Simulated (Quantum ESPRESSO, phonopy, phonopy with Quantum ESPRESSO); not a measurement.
Entries from a set of simulations; values are calculated unless marked as measured.

```
Grüneisen parameters and expansion of CaO (Fm-3m)
1.0
     0.00000    2.35203    2.35203
     2.35203    0.00000    2.35203
     2.35203    2.35203    0.00000
Ca O
1 1
Direct
  0.00000 0.00000 0.00000
  0.50000 0.50000 0.50000
# method: DFT LDA, scalar-relativistic, plane waves, PseudoDojo norm-conserving pseudopotentials
# program: Quantum ESPRESSO 7.5, phonopy with Quantum ESPRESSO 4.10.0 / 7.5 and phonopy 4.10.0
# settings of one run: cutoff 84 Ry, 6×6×6 k-mesh, fixed occupations, 2×2×2 supercell, supercell k mesh 3×3×3, displacement 0.02 Å
# volume expansion coefficient at 300 K: 35.21 1e-6/K
# isothermal bulk modulus at 300 K: 120.5 GPa
# C_P at 300 K: 21.36 J/mol-atom/K
# Grüneisen parameter at 300 K: 1.606
# mean mode Grüneisen parameter at 300 K: 1.56
```

Measured cost of this study's runs, whether or not they are used above (LDA, CaO, cutoff 84 Ry), on shared hosts:

| program | run | atoms | k-mesh | supercell | hardware | runs | wall time |
| --- | --- | --- | --- | --- | --- | --- | --- |
| Quantum ESPRESSO's pw.x | SCF | 2 | 6×6×6 | – | 8 MPI ranks of Arm Neoverse V2 | 1 | 1.9 s |
| Quantum ESPRESSO's pw.x | cell relaxation | 2 | 8×8×8 | – | 8 MPI ranks of Arm Neoverse V2 | 1 | 15 s |
| Quantum ESPRESSO's pw.x | SCF | 2 | 8×8×8 | – | 8 MPI ranks of Arm Neoverse V2 | 6 | 3.7 to 4.7 s each |
| Quantum ESPRESSO's ph.x | phonons by linear response | 2 | 8×8×8 | – | 8 MPI ranks of Arm Neoverse V2 | 6 | 42 to 44 s each |
| Quantum ESPRESSO's pw.x | SCF | 16 in the unit cell | 3×3×3 | 2×2×2 | 4 MPI ranks of Arm Neoverse V2 | 7 | 2.3 to 2.5 min each |

Each time is that of one step. Some steps read the files of earlier runs, which need not all be listed here.

[Logs are printed without paths, hosts, clocks, repeated set-up lines and the standing remarks that a program may print on its own settings, such as how far it seeks lower states.]

[Hosts, paths, dates, database ids (printed as entryN), source tags and the programs' standing remarks are cut or masked in the printed files.]

[A step with changed settings may run another functional than the one named; its input shows which.]
